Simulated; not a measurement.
## SrO (Fm-3m): H_O, q = −1

How does the lattice of SrO (Fm-3m) respond to H_O at charge −1, and which states lie at the filling edge? The model is a cell of 54 host atoms with 1 O taken out and 1 H put in.

Program: an electronic-structure code. Level of theory: plane-wave PAW DFT, r2SCAN and PBEsol; relaxation and single points of a defect supercell at fixed charge in a uniform background. Results are calculated unless marked as measured.

## Step 1: Set-up

The cell holds 54 atoms: 27 Sr, 26 O and 1 H. Its edges and angles: a = 10.947 Å, b = 10.947 Å, c = 10.947 Å, α = 60.0°, β = 60.0°, γ = 60.0°. It derives from SrO (space group Fm-3m). Nearest the centre at fractional (0.667, 0.667, 0.333): H52 at 0.00 Å, Sr27 at 2.58 Å, Sr33 at 2.58 Å, Sr31 at 2.58 Å, Sr43 at 2.58 Å, Sr45 at 2.58 Å, Sr49 at 2.58 Å, O46 at 3.65 Å. The cell carries charge −1.

Coordinates:

```xyz
54
Lattice="0.0000 7.7404 7.7404 7.7404 0.0000 7.7404 7.7404 7.7404 0.0000" Properties=species:S:1:pos:R:3 pbc="T T T"
Sr    2.5801    2.5801    2.5801
O     0.0000    0.0000    0.0000
Sr    5.1603    5.1603    2.5801
O     2.5801    2.5801    0.0000
Sr    7.7404    7.7404    2.5801
O     5.1603    5.1603    0.0000
Sr    5.1603    2.5801    5.1603
O     2.5801    0.0000    2.5801
Sr    7.7404    5.1603    5.1603
O     5.1603    2.5801    2.5801
Sr   10.3205    7.7404    5.1603
O     7.7404    5.1603    2.5801
Sr    7.7404    2.5801    7.7404
O     5.1603    0.0000    5.1603
Sr   10.3205    5.1603    7.7404
O     7.7404    2.5801    5.1603
Sr   12.9007    7.7404    7.7404
O    10.3205    5.1603    5.1603
Sr    2.5801    5.1603    5.1603
O     0.0000    2.5801    2.5801
Sr    5.1603    7.7404    5.1603
O     2.5801    5.1603    2.5801
Sr    7.7404   10.3205    5.1603
O     5.1603    7.7404    2.5801
Sr    5.1603    5.1603    7.7404
O     2.5801    2.5801    5.1603
Sr    7.7404    7.7404    7.7404
O     5.1603    5.1603    5.1603
Sr   10.3205   10.3205    7.7404
O     7.7404    7.7404    5.1603
Sr    7.7404    5.1603   10.3205
O     5.1603    2.5801    7.7404
Sr   10.3205    7.7404   10.3205
O     7.7404    5.1603    7.7404
Sr   12.9007   10.3205   10.3205
O    10.3205    7.7404    7.7404
Sr    2.5801    7.7404    7.7404
O     0.0000    5.1603    5.1603
Sr    5.1603   10.3205    7.7404
O     2.5801    7.7404    5.1603
Sr    7.7404   12.9007    7.7404
O     5.1603   10.3205    5.1603
Sr    5.1603    7.7404   10.3205
O     2.5801    5.1603    7.7404
Sr    7.7404   10.3205   10.3205
O     5.1603    7.7404    7.7404
Sr   10.3205   12.9007   10.3205
O     7.7404   10.3205    7.7404
Sr    7.7404    7.7404   12.9007
O     5.1603    5.1603   10.3205
Sr   10.3205   10.3205   12.9007
H     7.7404    7.7404   10.3205
Sr   12.9007   12.9007   12.9007
O    10.3205   10.3205   10.3205
```

The host's dielectric constants go in as inputs: 3.86 for the electrons alone, 21.43 with the ions, computed on the host (DFPT, PBEsol, on the r2SCAN cell), and a cell off the functional's own equilibrium shifts the ionic part.

The cell's shortest repeat is 10.9 Å.

## Step 2: Geometry, r2SCAN

Random displacements of about 0.05 Å break the site symmetry at the start, so that the relaxation can reach a distorted minimum if there is one. Forces are taken at one point at (¼, ¼, ¼). The cell holds 1 electron more than the neutral one, with a uniform background that keeps it neutral on the whole.

qm1.relax/input.yaml

```yaml
crystal:
  lattice:
    - [0.0, 2.58013597, 2.58013597]
    - [2.58013597, 0.0, 2.58013597]
    - [2.58013597, 2.58013597, 0.0]
  atoms:
    - { symbol: Sr, position: [0.5, 0.5, 0.5] }
    - { symbol: O, position: [0.0, 0.0, 0.0] }
  supercell: [3, 3, 3]
  defects: [{ substitution: { at: 51, symbol: H } }]
total_charge: -1
basis:
  ecutwfc: 500
  xc_grid: 2
hamiltonian:
  xc: r2scan
  pseudopotentials: { kind: paw, paw: { folder: soft_1 } }
kpoints:
  mp_grid: { grid: [1, 1, 1], shift: [0.25, 0.25, 0.25] }
scf:
  occupations: { method: fixed }
  max_iter: 60
output:
  forces: true
  charged_corrections: { epsilon: 3.86, static_epsilon: 21.43 }
relax:
  f_tol: 0.02
  max_steps: 80
  random_displacement: { amplitude: 0.05, seed: 9738 }
checkpoint:
  write: "../qm1.relax.run"
  compress: false
  write_wavefunctions: true
  write_every: 100000
```

Command:

```bash
$ dft run input.yaml --threads 4 --pin off --max-ram 15073MiB --backend cpu --events-out ev --progress --plain --runs-dir out
```

Numbers of over 12 decimals in the logs are rounded to 6 here.

What it wrote:

```text
[... repeated set-up lines and file paths are left out, and long positions are rounded to six places ...]
Engine: dft, aarch64-unknown-linux-gnu
Pseudopotentials: kind: paw
Pseudopotential: Sr, paw, valence charge 10, recommended cutoff 500 eV (meta_gga), soft_1/Sr.paw
Pseudopotential: O, paw, valence charge 6, recommended cutoff 500 eV (meta_gga), soft_1/O.paw
Pseudopotential: H, paw, valence charge 1, recommended cutoff 500 eV (meta_gga), soft_1/H.paw
Functional definition: r2SCAN
  parameter k0 = 0.174
  parameter k1 = 0.065
  parameter a1 = 4.9479
  exchange = r2scan_x(k0 = k0, k1 = k1, a1 = a1)
  correlation = r2scan_c
Crystal: 54 atoms, lattice volume = 927.516 Å³
Basis set: ecut = 500 eV, 23505 PW (Γ), exchange–correlation on 160×160×160 points (8 copies of the dense FFT grid, shifted against one another)
Bands: 268, of which v1, the nominal top of the filled ones, is band 214 counted from 1 (213 counted from 0)
Symmetry: 1 space group operations
k-points: 1
Non-local potential: Sr, projectors of the file, l = 0: 3, l = 1: 2, l = 2: 2
Non-local potential: O, projectors of the file, l = 0: 2, l = 1: 2, l = 2: 1
Non-local potential: H, projectors of the file, l = 0: 2, l = 1: 1
PAW form: soft (Blöchl's): semilocal exchange-correlation on the pseudo side does not see the compensation charge
PAW frozen core: Sr, regenerated for the run's functional (the file was generated under x = pbe(κ = 0.804, μ = 0.219515), c = pbe(β = 0.066725))
PAW frozen core: O, regenerated for the run's functional (the file was generated under x = pbe(κ = 0.804, μ = 0.219515), c = pbe(β = 0.066725))
PAW one-centre angular grid: Sr, 302 points (default); XC on 160 Gauss nodes
PAW one-centre angular grid: O, 302 points (default); XC on 160 Gauss nodes
PAW one-centre angular grid: H, 302 points (default); XC on 160 Gauss nodes
Initial density: superposition of atomic densities (chi_scale 0.1, normalization cell, long waves kept (reshape's long-wave potential 0.31 eV rms))
Initial wavefunctions: pseudopotential atomic-orbital guess
Functional: x = r2scan, c = r2scan; τ floored in thin density (d = 2e-4 eV/Å³)
SCF iter   1: F=—  HF=-110865.611144 eV  |F-HF|=—  |Δ(HF+E_count)|=         —  Δρ=8.28e-2  dr2=5.94e1  dr2_τ=1.95e0  ethr=3.10e-3  ⟨swp⟩=12.0  Hψ=1560  notcnv=0  defer=52
preconditioner: auto → Resta (q_TF=auto, 2.398 Å⁻¹)  ε∞=3.2  [insulator: Δε(μ)=0.143 eV  Ē_g=15.962 eV  n_scr=180 (ndim 8)  ℏωp=23.6 eV  f_vac=0.000  ε∞_Penn≈3.2]
SCF iter   2: F=—  HF=-110861.725585 eV  |F-HF|=—  |Δ(HF+E_count)|=    3.89e0  Δρ=3.29e-2  dr2=1.21e1  dr2_τ=1.93e0  ethr=3.10e-3  ⟨swp⟩=8.0  Hψ=571  notcnv=0  defer=52
SCF iter   3: F=—  HF=-110861.081158 eV  |F-HF|=—  |Δ(HF+E_count)|=   6.44e-1  Δρ=1.56e-2  dr2=2.62e0  dr2_τ=9.75e-2  ethr=2.83e-3  ⟨swp⟩=4.0  Hψ=351  notcnv=0  defer=52
SCF iter   4: F=—  HF=-110862.037570 eV  |F-HF|=—  |Δ(HF+E_count)|=   9.56e-1  Δρ=4.38e-3  dr2=3.38e-1  dr2_τ=1.65e-2  ethr=6.12e-4  ⟨swp⟩=5.0  Hψ=586  notcnv=0  defer=52
SCF iter   5: F=—  HF=-110862.036676 eV  |F-HF|=—  |Δ(HF+E_count)|=   8.94e-4  Δρ=1.99e-3  dr2=1.08e-1  dr2_τ=3.04e-3  ethr=7.89e-5  ⟨swp⟩=6.0  Hψ=312  notcnv=0  defer=52
SCF iter   6: F=—  HF=-110862.041991 eV  |F-HF|=—  |Δ(HF+E_count)|=   5.32e-3  Δρ=1.75e-3  dr2=7.30e-2  dr2_τ=1.05e-3  ethr=2.52e-5  ⟨swp⟩=6.0  Hψ=312  notcnv=0  defer=52
SCF iter   7: F=—  HF=-110862.039822 eV  |F-HF|=—  |Δ(HF+E_count)|=   2.17e-3  Δρ=1.11e-3  dr2=2.95e-2  dr2_τ=2.52e-4  ethr=1.71e-5  ⟨swp⟩=2.0  Hψ=224  notcnv=0  defer=52
SCF iter   8: F=—  HF=-110862.038878 eV  |F-HF|=—  |Δ(HF+E_count)|=   9.44e-4  Δρ=3.80e-4  dr2=3.36e-3  dr2_τ=3.60e-5  ethr=6.89e-6  ⟨swp⟩=4.0  Hψ=228  notcnv=0  defer=52
SCF iter   9: F=—  HF=-110862.041255 eV  |F-HF|=—  |Δ(HF+E_count)|=   2.38e-3  Δρ=8.10e-4  dr2=1.43e-2  dr2_τ=1.95e-4  ethr=7.84e-7  ⟨swp⟩=5.0  Hψ=353  notcnv=0  defer=52  recentre
SCF iter  10: F=—  HF=-110862.040861 eV  |F-HF|=—  |Δ(HF+E_count)|=   3.95e-4  Δρ=3.16e-4  dr2=1.88e-3  dr2_τ=5.46e-5  ethr=7.84e-7  ⟨swp⟩=4.0  Hψ=303  notcnv=0  defer=52
SCF iter  11: F=—  HF=-110862.040801 eV  |F-HF|=—  |Δ(HF+E_count)|=   5.98e-5  Δρ=9.75e-5  dr2=2.34e-4  dr2_τ=2.84e-6  ethr=4.39e-7  ⟨swp⟩=2.0  Hψ=222  notcnv=0  defer=52
SCF iter  12: F=—  HF=-110862.040810 eV  |F-HF|=—  |Δ(HF+E_count)|=   8.87e-6  Δρ=1.19e-4  dr2=3.79e-4  dr2_τ=3.54e-6  ethr=5.47e-8  ⟨swp⟩=2.0  Hψ=301  notcnv=0  defer=52
SCF iter  13: F=—  HF=-110862.040797 eV  |F-HF|=—  |Δ(HF+E_count)|=   1.22e-5  Δρ=3.22e-5  dr2=1.82e-5  dr2_τ=7.63e-7  ethr=5.47e-8  ⟨swp⟩=1.0  Hψ=286  notcnv=0  defer=52
SCF iter  14: F=—  HF=-110862.040801 eV  |F-HF|=—  |Δ(HF+E_count)|=   3.91e-6  Δρ=2.54e-5  dr2=1.57e-5  dr2_τ=1.55e-7  ethr=2.34e-9  ⟨swp⟩=11.0  Hψ=1132  notcnv=0
SCF iter  15: F=-110862.040801 eV  HF=-110862.040801 eV  |F-HF|=4.06e-7  |Δ(HF+E_count)|=   2.44e-7  Δρ=7.11e-6  dr2=1.06e-6  dr2_τ=2.03e-8  ethr=2.34e-9  ⟨swp⟩=8.0  Hψ=793  notcnv=0
SCF 1 converged in 15 iterations: F = -110862.040801 eV  dr2 = 1.06e-6
  greatest PAW one-centre occupation: 0.989 electrons in one spin orbital (limit 2), on the Sr atom at site 50 (counted from 0), in its partial waves of l = 0
relax step   1: F+E_penalty+E_count = -110862.04080071 eV  Δ(F+E_penalty+E_count) = +0.000e0 eV  max|allowed force component| = 1.022e0 eV/Å  Δτ_max = 0.0000 Å  (15 SCF iters, dr2 threshold 1.00e-5 eV, accepted)
[... the SCF cycles and remarks between the steps are left out from here to the last step ...]
relax step   2: F+E_penalty+E_count = -110862.33190834 eV  Δ(F+E_penalty+E_count) = -2.911e-1 eV  max|allowed force component| = 9.007e-1 eV/Å  Δτ_max = 0.1967 Å  (7 SCF iters, dr2 threshold 6.53e-5 eV, accepted)
relax step   3: F+E_penalty+E_count = -110862.75895555 eV  Δ(F+E_penalty+E_count) = -4.270e-1 eV  max|allowed force component| = 2.383e-1 eV/Å  Δτ_max = 0.1170 Å  (6 SCF iters, dr2 threshold 5.07e-5 eV, accepted)
relax step   4: F+E_penalty+E_count = -110862.78218716 eV  Δ(F+E_penalty+E_count) = -2.323e-2 eV  max|allowed force component| = 4.047e-2 eV/Å  Δτ_max = 0.0316 Å  (6 SCF iters, dr2 threshold 3.97e-6 eV, accepted)
relax step   5: F+E_penalty+E_count = -110862.78475390 eV  Δ(F+E_penalty+E_count) = -2.567e-3 eV  max|allowed force component| = 2.343e-2 eV/Å  Δτ_max = 0.0096 Å  (6 SCF iters, accepted)
SCF iter   1: F=—  HF=-110862.781958 eV  |F-HF|=—  |Δ(HF+E_count)|=         —  Δρ=4.94e-4  dr2=2.67e-3  dr2_τ=1.48e-2  ethr=4.80e-6  ⟨swp⟩=6.0  Hψ=572  notcnv=0  defer=52
SCF iter   2: F=—  HF=-110862.783882 eV  |F-HF|=—  |Δ(HF+E_count)|=   1.92e-3  Δρ=2.23e-4  dr2=5.16e-4  dr2_τ=3.07e-5  ethr=6.23e-7  ⟨swp⟩=2.0  Hψ=499  notcnv=0  defer=52
SCF iter   3: F=—  HF=-110862.783852 eV  |F-HF|=—  |Δ(HF+E_count)|=   3.03e-5  Δρ=1.17e-4  dr2=1.15e-4  dr2_τ=1.59e-5  ethr=1.21e-7  ⟨swp⟩=3.0  Hψ=410  notcnv=0  defer=52
SCF iter   4: F=—  HF=-110862.783897 eV  |F-HF|=—  |Δ(HF+E_count)|=   4.55e-5  Δρ=3.37e-5  dr2=1.02e-5  dr2_τ=1.05e-6  ethr=2.70e-8  ⟨swp⟩=2.0  Hψ=404  notcnv=0  defer=52
SCF iter   5: F=—  HF=-110862.785656 eV  |F-HF|=—  |Δ(HF+E_count)|=   1.76e-3  Δρ=8.74e-6  dr2=8.32e-7  dr2_τ=1.10e-7  ethr=2.38e-9  ⟨swp⟩=3.0  Hψ=517  notcnv=0  defer=45
SCF iter   6: F=-110862.785656 eV  HF=-110862.785656 eV  |F-HF|=1.81e-8  |Δ(HF+E_count)|=   2.50e-7  Δρ=3.21e-6  dr2=7.00e-8  dr2_τ=5.04e-9  ethr=2.34e-11  ⟨swp⟩=4.0  Hψ=1004  notcnv=0
SCF 6 converged in 6 iterations: F = -110862.785656 eV  dr2 = 7.00e-8
relax step   6: F+E_penalty+E_count = -110862.78565577 eV  Δ(F+E_penalty+E_count) = -9.019e-4 eV  max|allowed force component| = 9.427e-3 eV/Å  Δτ_max = 0.0054 Å  (6 SCF iters, accepted)
NSCF: frozen V_eff on 1 k-points
the band table was solved once a step of the walk had ended and its energy, with any forces and stress, was formed, with the checks that follow a solve (1400 applications of the Hamiltonian). They found nothing against the state; [...]
iter 1 solved again at ethr=1.64e-11 eV; its pass at ethr=3.10e-3 eV (dr2=7.03e-8 eV) is discarded
SCF iter   1: F=—  HF=-110862.785656 eV  |F-HF|=—  |Δ(HF+E_count)|=         —  Δρ=3.21e-6  dr2=7.01e-8  dr2_τ=5.05e-9  ethr=1.64e-11  ⟨swp⟩=1.0  Hψ=747  notcnv=0
SCF iter   2: F=-110862.785656 eV  HF=-110862.785656 eV  |F-HF|=9.95e-9  |Δ(HF+E_count)|=   1.57e-8  Δρ=1.88e-6  dr2=2.74e-8  dr2_τ=1.61e-9  ethr=1.64e-11  ⟨swp⟩=4.0  Hψ=701  notcnv=0
SCF 7 converged in 2 iterations: F = -110862.785656 eV  dr2 = 2.74e-8
NSCF: frozen V_eff on 1 k-points
the band table was solved once a step of the walk had ended and its energy, with any forces and stress, was formed, with the checks that follow a solve (960 applications of the Hamiltonian). They found nothing against the state; [...]
SCF converged after 2 iterations
Free energy (F): -110862.785656 eV
Harris-Foulkes:  -110862.785656 eV  (|F-HF|=9.95e-9)
Internal energy: -110862.785656 eV  (E = F + TS)
E sigma→0 (E₀):  -110862.785656 eV
Fermi energy:    11.665341 eV
--- Per-component energies (eV) ---
  E_band       = -1937.054892
  E_kinetic    = 10815.520644
  E_local      = -24009.130608  (includes V_loc(G=0)·N_el)
  E_nonlocal   = 7620.054701
  E_hartree    = 6458.503458
  E_xc         = -6374.363216
  E_vxc        = -7367.890772  (∫ρ·V_xc dr)
  E_paw        = -77496.327632  (= ΣΔE_a)
  E_vpaw       = -2333.286577  (= ΣTr[D̂ρ^β])
  E_aug_tail   = 0.007131  (compensation charges beyond the density's cutoff)
  E_vtau       = 420.664515  (kinetic-family band-sum trace: ∫τ·v_τ [+ j·A + Jᵃ·Aᵃ] dr)
  E_ewald      = -27872.276686
  E_core_change = -4.773447  (= ΣΔE_core)
  E_smearing   = -0.000000  (= −TS)
  E_closure    = 0.000000  (closes the sum)
  E_deformation_potential = -18.508516  (in the stress; not in F)
  Σ components = -110862.785656   (vs F -110862.785656, Δ=0.00e0)
--- Forces (eV/Å), atoms counted from 1 ---
  atom   1  Sr     0.00069266     0.00560213     0.00322720
  atom   2  O      0.00559553    -0.00330108     0.00820816
  [... 24 atoms left out ...]
  atom  27  Sr    -0.00137851     0.00797825    -0.00039039
  [... 3 atoms left out ...]
  atom  31  Sr    -0.00050038     0.00022284     0.00428015
  [... 1 atom left out ...]
  atom  33  Sr    -0.00309947    -0.00005823    -0.00100965
  [... 2 atoms left out ...]
  atom  36  O      0.00013252    -0.00146116    -0.00223673
  [... 6 atoms left out ...]
  atom  43  Sr     0.00049190     0.00018898    -0.00551217
  [... 1 atom left out ...]
  atom  45  Sr    -0.00937608     0.00161583    -0.00395288
  [... 2 atoms left out ...]
  atom  48  O      0.00068557     0.00131360     0.00006536
  atom  49  Sr    -0.00784987    -0.00243765    -0.00633635
  [... 2 atoms left out ...]
  atom  52  H     -0.00129512    -0.00010219    -0.00181301
  [... 1 atom left out ...]
  atom  54  O      0.00116892    -0.00128842     0.00203613
  max |Σ_I F_I| component: 2.92e-3 eV/Å
--- Charged-cell corrections in eV (Makov–Payne, q = -1.000 e, ε = 21.430) ---
  F (periodic)     = -110862.785656  (uncorrected; the corrections below are reported, never added to it)
  E_corr1          = +0.099502  (monopole, q²α_M/2εL)
  F Makov-Payne    = -110862.686154  (F + E_corr1; no measured alignment; for a localised charge, not one spread in a band: unchecked)
  no potential alignment in this run, which stands beside a crystal: run the host's input off dft write-host-input, and read the two finished runs by dft place-levels (neither reads a slab, a wire or a sheet, whose cell leaves a vacuum)
--- Band table (eV) ---
  k-point 0: bands = ["-25.9807", "-25.9530", "-25.9368", "-25.9294", [... 260 left out ...] "15.4466", "15.4489", "15.5066", "15.7029"]
--- Relaxed structure (6 steps of the walk, 6 accepted, 0 SCFs on fresh bases) ---
  F+E_penalty+E_count = -110862.78565577 eV   max|allowed force component| = 9.427e-3 eV/Å
  atoms:
    - { symbol: Sr, position: [0.167551, 0.167520, 0.165585] }
    - { symbol: O, position: [0.000409, -0.002445, 0.001101] }
    [... 24 atoms left out ...]
    - { symbol: Sr, position: [0.494310, 0.493891, 0.505396] }
    [... 3 atoms left out ...]
    - { symbol: Sr, position: [0.494989, 0.837554, 0.160957] }
    [... 1 atom left out ...]
    - { symbol: Sr, position: [0.494965, 0.838482, 0.506641] }
    [... 2 atoms left out ...]
    - { symbol: O, position: [0.334873, 0.665849, 0.666263] }
    [... 6 atoms left out ...]
    - { symbol: Sr, position: [0.841686, 0.492426, 0.159595] }
    [... 1 atom left out ...]
    - { symbol: Sr, position: [0.840279, 0.494312, 0.505829] }
    [... 2 atoms left out ...]
    - { symbol: O, position: [0.667693, 0.335086, 0.664229] }
    - { symbol: Sr, position: [0.841114, 0.839301, 0.159996] }
    [... 2 atoms left out ...]
    - { symbol: H, position: [0.666889, 0.666113, 0.334040] }
    [... 1 atom left out ...]
    - { symbol: O, position: [0.668553, 0.665049, 0.665939] }
```

Wall time 2.2 min (4 threads of Arm Neoverse V2, shared host); peak memory 2.2 GiB; 8.3 min of CPU time.

The steps of the relaxation:

```
step  energy less that of the first step (eV)  largest force component (eV/Å)
   1                                   0.0000                          1.0219
   2                                  -0.2911                          0.9007
   3                                  -0.7182                          0.2383
   4                                  -0.7414                          0.0405
   5                                  -0.7440                          0.0234
   6                                  -0.7449                          0.0094
```

The atoms that moved most (Å, from the sites as typed, ahead of the random displacement, the mean shift of all atoms taken out):

| atom | dx | dy | dz | length |
| --- | --- | --- | --- | --- |
| Sr43 | -0.108 | 0.003 | 0.004 | 0.108 |
| Sr49 | 0.000 | 0.001 | 0.104 | 0.104 |
| Sr33 | 0.097 | 0.005 | -0.001 | 0.097 |
| Sr27 | 0.000 | -0.010 | -0.093 | 0.094 |
| Sr45 | 0.007 | 0.092 | 0.008 | 0.092 |
| Sr31 | -0.006 | -0.090 | -0.008 | 0.091 |
| O38 | 0.008 | 0.024 | -0.030 | 0.040 |
| O10 | 0.029 | -0.023 | -0.010 | 0.038 |

The largest force component ends at 0.0094 eV/Å, within the tolerance of 0.02 eV/Å. The energy fell by 0.74 eV, counted from the randomly displaced start.

Neighbours of H52 at the end:

```
atom  distance (Å)
Sr27         2.669
Sr33         2.670
Sr31         2.670
Sr45         2.672
Sr49         2.689
Sr43         2.695
 O38         3.613
 O10         3.617
 O48         3.619
 O16         3.619
 O14         3.621
 O22         3.622
 O50         3.623
 O40         3.631
 O46         3.634
 O36         3.636
```

(Part 1 of 2 ends here.)

[Logs are printed without paths, hosts, clocks, repeated set-up lines and the standing remarks that a program may print on its own settings, such as how far it seeks lower states.]

[Hosts, paths, dates, database ids (printed as entryN), source tags and the programs' standing remarks are cut or masked in the printed files.]

[A defect's name tells the site on which it was built; relaxed atoms can leave that site.]

[For some hosts the program warned that the k-mesh of the response run may be too coarse for force constants and the static dielectric constant; such warnings are not shown here.]
